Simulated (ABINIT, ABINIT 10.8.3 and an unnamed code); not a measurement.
**Do two plane-wave codes agree on KCaCl3 (Pm-3m)?**

Aim: repeat a many-body step on KCaCl3 (Pm-3m) in a second program.

Program: ABINIT 10.8.3 and the unnamed code. Level of theory: PBEsol and many-body steps on it, plane waves. Results are calculated unless marked as measured.

Report form: the programs' logs are mostly left out.

### 1. Starting point

The structure is cubic, space group Pm-3m (No. 221). The conventional cell has a = 5.394 Å, b = 5.394 Å, c = 5.394 Å, α = 90.00°, β = 90.00°, γ = 90.00°. Nearest to K lie 12 Cl at 3.81 Å. Ca has 6 Cl at 2.70 Å nearest. Nearest to Cl lie 2 Ca at 2.70 Å and 4 K at 3.81 Å. Farther neighbours and most contacts between anions are not listed.

The cell and positions are those that the Materials Project relaxed with its own functionals (PBE, PBE+U or r2SCAN), kept fixed.

### 2. Empty states on the mesh, 2×2×2 mesh, 300 bands

This step: ABINIT 10.8.3; DFT, PBEsol, plane waves, norm-conserving pseudopotentials.

The sums over transitions need many empty states on a uniform mesh; this step solves for them.

File run.abi:

```
acell 3*1.0 Angstrom
rprim 
  5.393523000000 0.000000000000 0.000000000000
  0.000000000000 5.393523000000 0.000000000000
  0.000000000000 0.000000000000 5.393523000000
ntypat 3
znucl 19 20 17
natom 5
typat 1 2 3 3 3
xred 
  0.000000000000 0.000000000000 0.000000000000
  0.500000000000 0.500000000000 0.500000000000
  0.000000000000 0.500000000000 0.500000000000
  0.500000000000 0.000000000000 0.500000000000
  0.500000000000 0.500000000000 0.000000000000
pp_dirpath "pseudos"
pseudos "K.upf, Ca.upf, Cl.upf"
ecut 33
ngkpt 2 2 2
nshiftk 1
shiftk 0 0 0
kptopt 1
chksymbreak 0
iscf -2
irdden 1
istwfk *1
nband 300
nbdbuf 26
tolwfr 1e-09
nstep 60
prtvol 0
indata_prefix "in"
outdata_prefix "out"
tmpdata_prefix "tmp"
```

Launch:

```sh
$ OMP_NUM_THREADS=1 mpirun -n 4 abinit run.abi > log
```

Numbers from this step:

| Property | Result |
| --- | --- |
| gap | 4.647 eV |
| k of the valence top | 0.5, 0.5, 0.5 |
| k of the conduction bottom | 0, 0, 0 |
| least direct gap | 4.936 eV |
| k points computed | 4 |
| lowest point of the top converged band, above the valence top | 74.1369 eV |

On this mesh the gap is 4.647 eV.

The density comes from a self-consistent run that is not shown.

### 3. Screening, 2×2×2 mesh, 123 bands, screening to 114.3 eV

The RPA dielectric matrix is built and inverted for each q.

This step: RPA screening on PBEsol, plane waves, norm-conserving pseudopotentials.

run.abi, as its differences from that of step 2:

```diff
@@ -23,10 +23,11 @@
 chksymbreak 0
-iscf -2
-irdden 1
 istwfk *1
-nband 300
-nbdbuf 26
-tolwfr 1e-09
-nstep 60
-prtvol 0
+occopt 1
+irdwfk 1
+optdriver 3
+nband 123
+ecuteps 4.2
+inclvkb 2
+awtr 1
+symchi 1
 indata_prefix "in"
```

Numbers from this step:

- ε∞ with local fields, on this mesh, along the program's q direction: 2.548
- the same without local fields: 2.996
- plasma frequency: 18.75 eV
- plane waves in the screening matrix: 461

Local fields lower ε∞ by 15 %. On a Γ-centred mesh this coarse the value itself is usually too large, while a short band sum pulls it down.

### 4. ABINIT, norm-conserving, Godby-Needs plasmon pole

The self-energy is evaluated for the states that the input lists, and the levels follow from it, in one-shot runs by the linearised quasiparticle equation.

This step: G0W0 on PBEsol, plane waves, norm-conserving pseudopotentials.

run.abi, as its differences from that of step 3:

```diff
@@ -26,8 +26,17 @@
 irdwfk 1
-optdriver 3
+optdriver 4
 nband 123
+gwcalctyp 0
+ecutsigx 33
+symsigma 1
+nkptgw 2
+kptgw 
+  0.5000000000 0.5000000000 0.5000000000
+  0.0000000000 0.0000000000 0.0000000000
+bdgw 
+  18 24
+  18 24
 ecuteps 4.2
-inclvkb 2
-awtr 1
-symchi 1
+irdscr 1
+ppmodel 1
 indata_prefix "in"
```

Numbers from this step:

* G0W0 gap on the points computed: 7.069 eV
* starting gap on the mesh: 4.647 eV
* k of the valence top: 0.5, 0.5, 0.5
* k of the conduction bottom: 0, 0, 0
* Z at the valence top: 0.805
* Z at the conduction bottom: 0.869
* least direct G0W0 gap on the computed points: 7.37 eV

The gap on the mesh goes from 4.65 eV to 7.07 eV, a correction of +2.42 eV.

### 5. Screening, 2×2×2 mesh, 123 bands, screening to 114.3 eV

This step: RPA screening on PBEsol, plane waves, norm-conserving pseudopotentials.

run.abi, as its differences from that of step 4:

```diff
@@ -26,17 +26,14 @@
 irdwfk 1
-optdriver 4
+optdriver 3
 nband 123
-gwcalctyp 0
-ecutsigx 33
-symsigma 1
-nkptgw 2
-kptgw 
-  0.5000000000 0.5000000000 0.5000000000
-  0.0000000000 0.0000000000 0.0000000000
-bdgw 
-  18 24
-  18 24
 ecuteps 4.2
-irdscr 1
-ppmodel 1
+inclvkb 2
+awtr 1
+symchi 1
+gwcalctyp 2
+nfreqre 16
+freqremax 40 eV
+nfreqim 8
+spmeth 1
+nomegasf 120
 indata_prefix "in"
```

Numbers from this step:

```yaml
eps_infinity_with_local_fields_on_this_mesh_along_the_program_s_q_direction: 2.564
the_same_without_local_fields: 3.014
plasma_frequency: 18.75 eV
plane_waves_in_the_screening_matrix: 461
```

### 6. ABINIT, norm-conserving, contour deformation

This step: G0W0 on PBEsol, plane waves, norm-conserving pseudopotentials.

run.abi, as its differences from that of step 5:

```diff
@@ -26,14 +26,16 @@
 irdwfk 1
-optdriver 3
+optdriver 4
 nband 123
+gwcalctyp 2
+ecutsigx 33
+symsigma 1
+nkptgw 2
+kptgw 
+  0.5000000000 0.5000000000 0.5000000000
+  0.0000000000 0.0000000000 0.0000000000
+bdgw 
+  18 24
+  18 24
 ecuteps 4.2
-inclvkb 2
-awtr 1
-symchi 1
-gwcalctyp 2
-nfreqre 16
-freqremax 40 eV
-nfreqim 8
-spmeth 1
-nomegasf 120
+irdscr 1
 indata_prefix "in"
```

Numbers from this step:

```
G0W0 gap on the points computed              : 7.004 eV
starting gap on the mesh                     : 4.647 eV
k of the valence top                         : 0.5, 0.5, 0.5
k of the conduction bottom                   : 0, 0, 0
Z at the valence top                         : 0.785
Z at the conduction bottom                   : 0.858
least direct G0W0 gap on the computed points : 7.311 eV
```

Against G0W0 in ABINIT (2×2×2 mesh, 123 bands, screening to 114.3 eV, Godby-Needs plasmon pole), the gap moves by −0.065 eV.

### 7. The unnamed code, norm-conserving, Godby-Needs plasmon pole

This step: unnamed code; G0W0 on PBEsol, plane waves, norm-conserving pseudopotentials.

G0W0 replaces the xc potential by the self-energy, built once from these orbitals. Only a window of levels is corrected, while the sums run over the empty bands that the input names.

File input.yaml:

```yaml
crystal:
  lattice:
    - [5.393523, 0.0, 0.0]
    - [0.0, 5.393523, 0.0]
    - [0.0, 0.0, 5.393523]
  atoms:
    - { symbol: K, position: [0.0, 0.0, 0.0] }
    - { symbol: Ca, position: [0.5, 0.5, 0.5] }
    - { symbol: Cl, position: [0.0, 0.5, 0.5] }
    - { symbol: Cl, position: [0.5, 0.0, 0.5] }
    - { symbol: Cl, position: [0.5, 0.5, 0.0] }
kpoints:
  mp_grid: { grid: [2, 2, 2] }
hamiltonian:
  xc: pbesol
  pseudopotentials: { kind: nc, accuracy: standard }
scf:
  occupations: { method: fixed }
gw:
  n_empty_bands: 103
  ecut_chi: 114.29
  qp_bands: [v2, c2]
  qp_kpoints: [[0.5, 0.5, 0.5], [0.0, 0.0, 0.0]]
  screening: { model: godby_needs }
  pair_densities: pseudo
  plasmon_pole_fit_frequency: 18.749
basis:
  ecutwfc: 897.98
```

Launch:

```sh
$ dft run input.yaml --threads 4 --pin off --max-ram 7372MiB --backend cpu --events-out ev --progress --plain --runs-dir out
```

The job ended after 13 s (4 threads; peak memory 0.85 GiB; 50 s of CPU time).

This step gave:

```yaml
g0w0_gap_on_the_points_computed: 7.121 eV
starting_gap_on_the_mesh: 4.639 eV
z_at_the_valence_top: 0.8003
z_at_the_conduction_bottom: 0.8640
k_of_the_valence_top: -0.5, -0.5, -0.5
k_of_the_conduction_bottom: 0, 0, 0
gap_by_the_linearised_equation: 7.146 eV
```

Against G0W0 in ABINIT (2×2×2 mesh, 123 bands, screening to 114.3 eV, Godby-Needs plasmon pole), the gap moves by +0.052 eV.

### 8. The unnamed code, PAW, contour deformation

This step: G0W0 on PBEsol, plane waves, PAW.

input.yaml, the sections that differ from step 7:

```yaml
hamiltonian:
  xc: pbesol
gw:
  n_empty_bands: 103
  ecut_chi: 114.29
  qp_bands: [v2, c2]
  qp_kpoints: [[0.5, 0.5, 0.5], [0.0, 0.0, 0.0]]
  screening: { model: contour_deformation }
# crystal, kpoints, scf: as in step 7
# basis: removed
```

The job ended after 6.9 s (4 threads; peak memory 0.51 GiB).

Numbers from this step:

* G0W0 gap on the points computed: 6.861 eV
* starting gap on the mesh: 4.639 eV
* Z at the valence top: 0.7850
* Z at the conduction bottom: 0.8557
* k of the valence top: -0.5, -0.5, -0.5
* k of the conduction bottom: 0, 0, 0
* gap by the linearised equation: 6.893 eV

Against G0W0 in ABINIT (2×2×2 mesh, 123 bands, screening to 114.3 eV, contour deformation), the gap moves by −0.143 eV.

### 9. The unnamed code, norm-conserving, contour deformation

This step: G0W0 on PBEsol, plane waves, norm-conserving pseudopotentials.

input.yaml, as its differences from that of step 8:

```diff
@@ -15,2 +15,3 @@
   xc: pbesol
+  pseudopotentials: { kind: nc, accuracy: standard }
 scf:
@@ -23 +24,4 @@
   screening: { model: contour_deformation }
+  pair_densities: pseudo
+basis:
+  ecutwfc: 897.98
```

Run time: 14 s. Hardware: 4 threads; peak memory 0.85 GiB; 51 s of CPU time.

Numbers from this step:

- G0W0 gap on the points computed: 7.074 eV
- starting gap on the mesh: 4.639 eV
- k of the valence top: -0.5, -0.5, -0.5
- k of the conduction bottom: 0, 0, 0
- gap by the linearised equation: 7.117 eV

Against G0W0 in ABINIT (2×2×2 mesh, 123 bands, screening to 114.3 eV, contour deformation), the gap moves by +0.070 eV.

### 10. The runs together

Times are wall times on the hardware named with each run, good to a factor of about two.

```csv
run,mesh,bands,screening cutoff (eV),DFT gap (eV),gap on the mesh (eV),direct (eV),ε∞ used,time
"ABINIT, norm-conserving, Godby-Needs plasmon pole",2×2×2,123,114.3,4.647,7.069,7.370,2.55,-
"ABINIT, norm-conserving, contour deformation",2×2×2,123,114.3,4.647,7.004,7.311,2.56,-
"unnamed code, norm-conserving, Godby-Needs plasmon pole",2×2×2,123,114.29,4.639,7.121,-,2.54,13 s
"unnamed code, PAW, contour deformation",2×2×2,123,114.29,4.639,6.861,-,2.54,6.9 s
"unnamed code, norm-conserving, contour deformation",2×2×2,123,114.29,4.639,7.074,-,2.54,14 s
```

### 11. What came out

| Item | Value |
| --- | --- |
| ABINIT, norm-conserving, Godby-Needs plasmon pole | 7.069 eV |
| ABINIT, norm-conserving, contour deformation | 7.004 eV |
| unnamed code, norm-conserving, Godby-Needs plasmon pole | 7.121 eV |
| unnamed code, PAW, contour deformation | 6.861 eV |
| unnamed code, norm-conserving, contour deformation | 7.074 eV |
| known limits | not at the basis limit; coarse k mesh |

In words: unnamed code, norm-conserving, Godby-Needs plasmon pole lies +0.052 eV from ABINIT, norm-conserving, Godby-Needs plasmon pole; the starts differ by −0.007 eV and the shifts by +0.059 eV. The unnamed code solves the quasiparticle equation for its root while ABINIT linearises it; linearised, the unnamed code gives 7.146 eV, +0.077 eV from ABINIT. The unnamed code, PAW, contour deformation lies −0.143 eV from ABINIT, norm-conserving, contour deformation; the starts differ by −0.008 eV and the shifts by −0.135 eV. The unnamed code solves the quasiparticle equation for its root while ABINIT linearises it; linearised, the unnamed code gives 6.893 eV, −0.111 eV from ABINIT. The unnamed code, norm-conserving, contour deformation lies +0.070 eV from ABINIT, norm-conserving, contour deformation; the starts differ by −0.007 eV and the shifts by +0.077 eV. The unnamed code solves the quasiparticle equation for its root while ABINIT linearises it; linearised, the unnamed code gives 7.117 eV, +0.113 eV from ABINIT. Rows with PAW differ in potentials and in the treatment of core-valence exchange; only pairs with norm-conserving files and the same frequency model test the programs themselves. The unnamed code builds its density on the GW mesh itself and its time holds the whole chain; ABINIT read a density from a denser mesh. Bands and cutoff are finite, so the gap is not at the basis limit. The miss can reach some tenths of an eV and take either sign; the mesh is an error of its own. In the G0W0 runs levels were corrected at 2 k points alone, so a gap called «on the mesh» is the least over those, and an edge elsewhere would be missed. The 2×2×2 mesh is coarse for this cell (its supercell is 11 Å along the shortest edge). The RPA ε∞ on it, from the PBEsol start, is 2.54; such meshes misread the long-range screening, most where the gap is narrow. This is the ideal cubic cell; many perovskites, halides above all, are cubic only on average, and local tilts or off-centring can widen the gap.

[Paths, hosts, dates, memory and timing lines, banners, echoed tables and standing remarks are left out of the program output.]

[Logs are printed without paths, hosts, clocks, repeated set-up lines and the standing remarks that a program may print on its own settings, such as how far it seeks lower states.]

[Runs of the session that timed out or met a known fault of the program may be left out.]

[Hosts, paths, dates, database ids (printed as entryN), source tags and the programs' standing remarks are cut or masked in the printed files.]

[G0W0 gaps are taken among the corrected bands and points alone; a level outside them can change the order at an edge.]

[Where the unnamed code stands beside ABINIT at settings called matched, ABINIT's density can come from a denser mesh and the files from another edition; pairs whose starting gaps differed by over 0.03 eV were left out, so agreement reads better than it is.]
